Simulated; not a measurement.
# Magnetic state of MnSe from several starts

Aim: find out whether MnSe carries moments, and which collinear order costs least.

Method: PBEsol with U = 4 eV on Mn d; plane-wave spin-polarised DFT, collinear, PAW, self-consistent single point; PAW set soft_1.

This is a report of a sequence of runs, with most program output left out.

The database entry behind the starting cell differs from later determinations by our own check (about 0.4 % short), so it need not match the best structure at ambient conditions.

## 1. The starting structure

It takes space group Fm-3m (No. 225, cubic). Conventional cell: a = 5.440 Å, b = 5.440 Å, c = 5.440 Å, α = 90.00°, β = 90.00°, γ = 90.00°. Nearest to Mn lie 6 Se at 2.72 Å. Nearest to Se lie 6 Mn at 2.72 Å. Farther neighbours and most contacts between anions are not listed.

## 2. Order 1, typed as ferro +

The density is converged from the given moments; the state reached depends on that start.

All moments start parallel, the simplest order.

Contents of input.yaml:

```yaml
crystal:
  lattice:
    - [0.0, 2.72, 2.72]
    - [2.72, 0.0, 2.72]
    - [2.72, 2.72, 0.0]
  atoms:
    - { symbol: Mn, position: [0.0, 0.0, 0.0], spin: 4.5 }
    - { symbol: Se, position: [0.5, 0.5, 0.5] }
magnetization:
  spin_polarized: true
kpoints:
  mp_grid: { grid: [10, 10, 10] }
hamiltonian:
  xc: pbesol
  hubbard:
    sites: [{ species: Mn, l: d, u_eff: 4.0 }]
    projectors: ortho-atomic
  pseudopotentials: { kind: paw, paw: { folder: soft_1 }, xc_functional: pbe }
scf:
  occupations: { method: fermi_dirac, width: 0.05 }
checkpoint:
  write: ground.run
  compress: false
  write_wavefunctions: false
  write_every: 100000
```

Started as:

```bash
$ dft run input.yaml --threads 4 --pin off --max-ram 8192MiB --backend cpu --events-out ev --progress --plain --runs-dir out
```

Elapsed: 1.9 s, on 4 threads of Intel Xeon 6975P-C (Granite Rapids), shared host; peak memory 0.39 GiB; 4 s of CPU time.

Site moment by atom:

```tsv
atom	site moment (μB)
Mn1	4.56
Se2	0.08
```

The run ends ferromagnetic, with moments up to 4.56 μB.

## 3. Run 2 (antiferro q=(0,1/2,1/2) +−)

Wavevectors q are in fractions of the reciprocal vectors of the first cell as typed.

Now an order with opposed moments, at the same cutoff and smearing.

The shells start from the occupation matrices of the lowest run so far, in the hope that the orders share one orbital state.

The cell is doubled to 4 atoms to hold this order.

Contents of input.yaml:

```yaml
crystal:
  lattice:
    - [0.0, 2.72, 2.72]
    - [5.44, 0.0, 5.44]
    - [5.44, 2.72, 2.72]
  atoms:
    - { symbol: Mn, position: [0.0, 0.0, 0.0], spin: 4.5 }
    - { symbol: Mn, position: [0.0, 0.5, 0.0], spin: -4.5 }
    - { symbol: Se, position: [0.5, 0.0, 0.5] }
    - { symbol: Se, position: [0.5, 0.5, 0.5] }
magnetization:
  spin_polarized: true
kpoints:
  mp_grid: { grid: [10, 5, 10] }
hamiltonian:
  xc: pbesol
  hubbard:
    occupation_matrices:
      a0_more:
        matrix:
          - [0.9927, 0.0, 0.0, 0.0, 0.0]
          - [0.0, 0.998, 0.0, 0.0, 0.0]
          - [0.0, 0.0, 0.998, 0.0, 0.0]
          - [0.0, 0.0, 0.0, 0.9927, 0.0]
          - [0.0, 0.0, 0.0, 0.0, 0.998]
      a0_less:
        matrix:
          - [0.1051, 0.0, 0.0, 0.0, 0.0]
          - [0.0, 0.0233, 0.0, 0.0, 0.0]
          - [0.0, 0.0, 0.0233, 0.0, 0.0]
          - [0.0, 0.0, 0.0, 0.1051, 0.0]
          - [0.0, 0.0, 0.0, 0.0, 0.0233]
    sites:
      - { site: 0, l: d, u_eff: 4.0, starting_ns: [{ spin: up, occupation_matrix: a0_more }, { spin: down, occupation_matrix: a0_less }] }
      - { site: 1, l: d, u_eff: 4.0, starting_ns: [{ spin: up, occupation_matrix: a0_less }, { spin: down, occupation_matrix: a0_more }] }
    projectors: ortho-atomic
  pseudopotentials: { kind: paw, paw: { folder: soft_1 }, xc_functional: pbe }
scf:
  occupations: { method: fermi_dirac, width: 0.05 }
  lower_state_search: "off"
checkpoint:
  write: ground.run
  compress: false
  write_wavefunctions: false
  write_every: 100000
```

Elapsed: 2.1 s, on 4 threads; peak memory 0.68 GiB; 7.6 s of CPU time.

Site moment by atom:

```tsv
atom	site moment (μB)
Mn1	4.53
Mn2	-4.53
Se3	-0.02
Se4	0.02
```

The run ends antiferromagnetic, with moments up to 4.53 μB, 4.77 meV an atom below the first run in free energy.

## 4. Run 3 (antiferro q=(0,0,1/2) +−)

To compare like with like, the orbital state of the lowest run so far is carried over.

The cell is doubled to 4 atoms to hold this order.

This run holds the same structure in another cell (b 7.693 → 3.847 Å, c 6.663 → 7.693 Å, α 30.0 → 60.0°, β 54.7 → 60.0°).

Contents of input.yaml:

```yaml
crystal:
  lattice:
    - [0.0, 2.72, 2.72]
    - [2.72, 0.0, 2.72]
    - [5.44, 5.44, 0.0]
  atoms:
    - { symbol: Mn, position: [0.0, 0.0, 0.0], spin: 4.5 }
    - { symbol: Mn, position: [0.0, 0.0, 0.5], spin: -4.5 }
    - { symbol: Se, position: [0.5, 0.5, 0.25] }
    - { symbol: Se, position: [0.5, 0.5, 0.75] }
magnetization:
  spin_polarized: true
kpoints:
  mp_grid: { grid: [10, 10, 5] }
hamiltonian:
  xc: pbesol
  hubbard:
    occupation_matrices:
      a0_more:
        matrix:
          - [0.9923, 0.0, 0.0, 0.0, 0.0]
          - [0.0, 0.9976, 0.0, 0.0, 0.0]
          - [0.0, 0.0, 0.998, 0.0, 0.0]
          - [0.0, 0.0, 0.0, 0.9922, 0.0]
          - [0.0, 0.0, 0.0, 0.0, 0.9976]
      a0_less:
        matrix:
          - [0.1081, 0.0, 0.0, 0.0014, 0.0]
          - [0.0, 0.0257, 0.0, 0.0, 0.0]
          - [0.0, 0.0, 0.0241, 0.0, 0.0]
          - [0.0014, 0.0, 0.0, 0.1064, 0.0]
          - [0.0, 0.0, 0.0, 0.0, 0.0257]
    sites:
      - { site: 0, l: d, u_eff: 4.0, starting_ns: [{ spin: up, occupation_matrix: a0_more }, { spin: down, occupation_matrix: a0_less }] }
      - { site: 1, l: d, u_eff: 4.0, starting_ns: [{ spin: up, occupation_matrix: a0_less }, { spin: down, occupation_matrix: a0_more }] }
    projectors: ortho-atomic
  pseudopotentials: { kind: paw, paw: { folder: soft_1 }, xc_functional: pbe }
scf:
  occupations: { method: fermi_dirac, width: 0.05 }
  lower_state_search: "off"
checkpoint:
  write: ground.run
  compress: false
  write_wavefunctions: false
  write_every: 100000
```

Wall time 8.5 s (4 threads); peak memory 1.4 GiB.

Site moment by atom:

```tsv
atom	site moment (μB)
Mn1	4.46
Mn2	-4.46
Se3	0.00
Se4	0.00
```

The run ends antiferromagnetic, with moments up to 4.46 μB, 19.1 meV an atom below the first run in free energy.

## 5. Order 4, typed as antiferro q=(0,1/2,1/2) +−

An open shell under U can end in several orbital states, so this order is run again from the occupation matrices of the lowest run so far.

Contents of input.yaml:

```yaml
crystal:
  lattice:
    - [0.0, 2.72, 2.72]
    - [5.44, 0.0, 5.44]
    - [5.44, 2.72, 2.72]
  atoms:
    - { symbol: Mn, position: [0.0, 0.0, 0.0], spin: 4.5 }
    - { symbol: Mn, position: [0.0, 0.5, 0.0], spin: -4.5 }
    - { symbol: Se, position: [0.5, 0.0, 0.5] }
    - { symbol: Se, position: [0.5, 0.5, 0.5] }
magnetization:
  spin_polarized: true
kpoints:
  mp_grid: { grid: [10, 5, 10] }
hamiltonian:
  xc: pbesol
  hubbard:
    occupation_matrices:
      a0_more:
        matrix:
          - [0.9917, 0.0002, 0.0002, 0.0, -0.0003]
          - [0.0002, 0.9976, 0.0, 0.0003, 0.0]
          - [0.0002, 0.0, 0.9976, -0.0003, 0.0]
          - [0.0, 0.0003, -0.0003, 0.9917, 0.0]
          - [-0.0003, 0.0, 0.0, 0.0, 0.9976]
      a0_less:
        matrix:
          - [0.1243, -0.0005, -0.0005, 0.0, 0.001]
          - [-0.0005, 0.0246, 0.0, -0.0008, 0.0]
          - [-0.0005, 0.0, 0.0246, 0.0008, 0.0]
          - [0.0, -0.0008, 0.0008, 0.1243, 0.0]
          - [0.001, 0.0, 0.0, 0.0, 0.0246]
    sites:
      - { site: 0, l: d, u_eff: 4.0, starting_ns: [{ spin: up, occupation_matrix: a0_more }, { spin: down, occupation_matrix: a0_less }] }
      - { site: 1, l: d, u_eff: 4.0, starting_ns: [{ spin: up, occupation_matrix: a0_less }, { spin: down, occupation_matrix: a0_more }] }
    projectors: ortho-atomic
  pseudopotentials: { kind: paw, paw: { folder: soft_1 }, xc_functional: pbe }
scf:
  occupations: { method: fermi_dirac, width: 0.05 }
  lower_state_search: "off"
checkpoint:
  write: ground.run
  compress: false
  write_wavefunctions: false
  write_every: 100000
```

Wall time 7.4 s (4 threads); peak memory 1.4 GiB; 28 s of CPU time.

The run ends antiferromagnetic, with moments up to 4.53 μB, 4.77 meV an atom below the first run in free energy.

It ends on the same state as the earlier run of this order.

## 6. Order 5, typed as ferro +

The same order again, its shells started from the orbital state of the lowest run.

Edit input.yaml of step 5 so:

```diff
@@ -3,8 +3,6 @@
     - [0.0, 2.72, 2.72]
-    - [5.44, 0.0, 5.44]
-    - [5.44, 2.72, 2.72]
+    - [2.72, 0.0, 2.72]
+    - [2.72, 2.72, 0.0]
   atoms:
     - { symbol: Mn, position: [0.0, 0.0, 0.0], spin: 4.5 }
-    - { symbol: Mn, position: [0.0, 0.5, 0.0], spin: -4.5 }
-    - { symbol: Se, position: [0.5, 0.0, 0.5] }
     - { symbol: Se, position: [0.5, 0.5, 0.5] }
@@ -13,3 +11,3 @@
 kpoints:
-  mp_grid: { grid: [10, 5, 10] }
+  mp_grid: { grid: [10, 10, 10] }
 hamiltonian:
@@ -34,3 +32,2 @@
       - { site: 0, l: d, u_eff: 4.0, starting_ns: [{ spin: up, occupation_matrix: a0_more }, { spin: down, occupation_matrix: a0_less }] }
-      - { site: 1, l: d, u_eff: 4.0, starting_ns: [{ spin: up, occupation_matrix: a0_less }, { spin: down, occupation_matrix: a0_more }] }
     projectors: ortho-atomic
```

The job ended after 3.7 s (4 threads; peak memory 0.68 GiB).

The run ends ferromagnetic, with moments up to 4.56 μB.

It ends on the same state as the earlier run of this order.

## 7. The states side by side

Lowest of the starts tried; no proof of the ground state. Ranking, by row:

```tsv
typed order	final state	order kept	energy over the lowest (meV an atom)	energy (meV a magnetic atom)	largest moment (μB)	net moment (μB a cell)	atoms
antiferro q=(0,0,1/2) +-	antiferromagnetic	yes	0	0	4.464	0	4
antiferro q=(0,1/2,1/2) +-	antiferromagnetic	yes	14.32	28.65	4.53	0	4
ferro +	ferromagnetic	yes	19.09	38.19	4.557	5	2
```

## 8. Check by the couplings

Couplings from a run on the lowest state (constrained moments), the nearest shells, then any above a tenth of the largest J:

```tsv
pair	distance (Å)	mean J (meV)	range within the shell (meV)
Mn–Mn	3.85	0.143	0.019
Mn–Mn	5.44	-1.92	0
Mn–Mn	6.66	-0.140	0.022
Mn–Mn	7.69	-0.305	0.020
Mn–Mn	8.60	-0.108	0
Mn–Mn	9.42	-0.0337	0.0051
Mn–Mn	10.18	2.7e-4	0
```

With E = −Σ J e·e over ordered pairs, summed pair by pair out to 10.88 Å, the orders cost (meV a magnetic atom):

```tsv
typed order	self-consistent	from the couplings
antiferro q=(0,0,1/2) +-	0.0	0.0
antiferro q=(0,1/2,1/2) +-	28.6	22.2
ferro +	38.2	27.8
```

## 9. Results

- lowest state found: antiferromagnetic (typed antiferro q=(0,0,1/2) +−)
- largest site moment in that state: 4.46 μB
- net moment a cell in that state: 0 μB
- next state: antiferromagnetic, 28.6 meV a magnetic atom higher

In words: Of the runs that finished, the antiferromagnetic state from the start «antiferro q=(0,0,1/2) +−» lies lowest, with moments up to 4.46 μB, 29 meV a magnetic atom below the next, another antiferromagnetic state. The moments on Mn change by no more than 3 % between the orders, so they keep their size. The couplings rank the orders as the self-consistent runs do; the largest miss is 10.4 meV, on an order at 38.2 meV.

Caveats: Only 3 distinct end states were reached, which is no proof of the ground state: further patterns and wavevectors are not in the ranking. The cell is a database entry; whether it is the phase that this substance takes at low temperature was not checked, so the results belong to this structure alone. The program's own search for lower states was off in the run that this rests on.

[Logs and program files are shortened in this print: banners, set-up blocks, solver, clock and traceback lines can be left out without a mark of their own.]

[Logs are printed without paths, hosts, clocks, repeated set-up lines and the standing remarks that a program may print on its own settings, such as how far it seeks lower states.]

[Hosts, paths, dates, database ids (printed as entryN), source tags and the programs' standing remarks are cut or masked in the printed files.]

[Where a cell is said to come from a database of computed structures, the database is the Materials Project.]
